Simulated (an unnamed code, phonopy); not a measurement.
# KF (Carobbiite): free energy at 0 K against volume, fitted and tested on a withheld row

System: KF (Carobbiite), 1 K and 1 F in the cell, space group Fm-3m. From the study “How KF (Carobbiite, Fm-3m) expands on warming”.

Method: DFT PBE+D3(BJ), scalar-relativistic, plane waves, PAW (unnamed code).

Results; the value marked ? is withheld:

| volume (Å³/atom) | free energy at 0 K (meV/atom) |
| --- | --- |
| 19.113 | 2.78 |
| 19.401 | 2.50 |
| 19.629 | 2.87 |
| 20.159 | ? |
| 20.704 | 10.50 |
| 21.263 | 17.69 |
| 21.837 | 26.89 |

**Question.** Fit the rows given and predict the free energy at 0 K at volume = 20.159 Å³/atom.

**Law.** Energy against volume follows the Birch–Murnaghan form, which is a polynomial in the Eulerian strain: third order, a cubic in t = (V/20.159)^(−2/3) − 1. In symbols, E = c0 + c1 t + c2 t² + c3 t³, with free energy at 0 K in meV/atom.

**Fit.** Least squares on 6 rows gives c0 = 5.5001, c1 = -216.458, c2 = 3849.38 and c3 = 1550.54.

| volume (Å³/atom) | t | computed | fit | computed − fit |
| --- | --- | --- | --- | --- |
| 19.113 | 0.03616 | 2.78 | 2.780 | 0.000 |
| 19.401 | 0.02588 | 2.50 | 2.503 | -0.003 |
| 19.629 | 0.017921 | 2.87 | 2.866 | 0.004 |
| 20.704 | -0.017627 | 10.50 | 10.503 | -0.003 |
| 21.263 | -0.034921 | 17.69 | 17.687 | 0.003 |
| 21.837 | -0.051908 | 26.89 | 26.891 | -0.001 |

The slope vanishes at t = 0.02765, so the minimum lies at V = 20.159 × (1 + t)^(−3/2) = 19.35 Å³/atom. There B = V d²E/dV² = (4/9)(1 + t)² (d²E/dt²) / V = 30.9 GPa.

**Prediction.** At volume = 20.159 Å³/atom, t = 0, so the law predicts 5.500 meV/atom. The computed value is 5.50 meV/atom, within one unit of its last digit of the prediction. The row lies between fitted rows, so this is an interpolation. The miss is of the size of the rounding of the printed values.

Wall times in the study that this comes from, which may hold more runs than are used here (unnamed code, PBE+D3(BJ), KF, 2 atoms), all on 4 threads of Arm Neoverse N1, shared host:

| run | k-mesh | cutoff | q-mesh | runs | wall time |
| --- | --- | --- | --- | --- | --- |
| SCF | 6×6×6 | 420 eV | – | 1 | 0.47 s |
| cell relaxation | 8×8×8 | 420 eV | – | 2 | 1.3 to 1.8 s each |
| DFPT phonons and thermal expansion | 8×8×8 | 487.2 eV | 4×4×4 | 1 | 18 min |

[Hosts, paths, dates, database ids (printed as entryN), source tags and the programs' standing remarks are cut or masked in the printed files.]

[A step with changed settings may run another functional than the one named; its input shows which.]
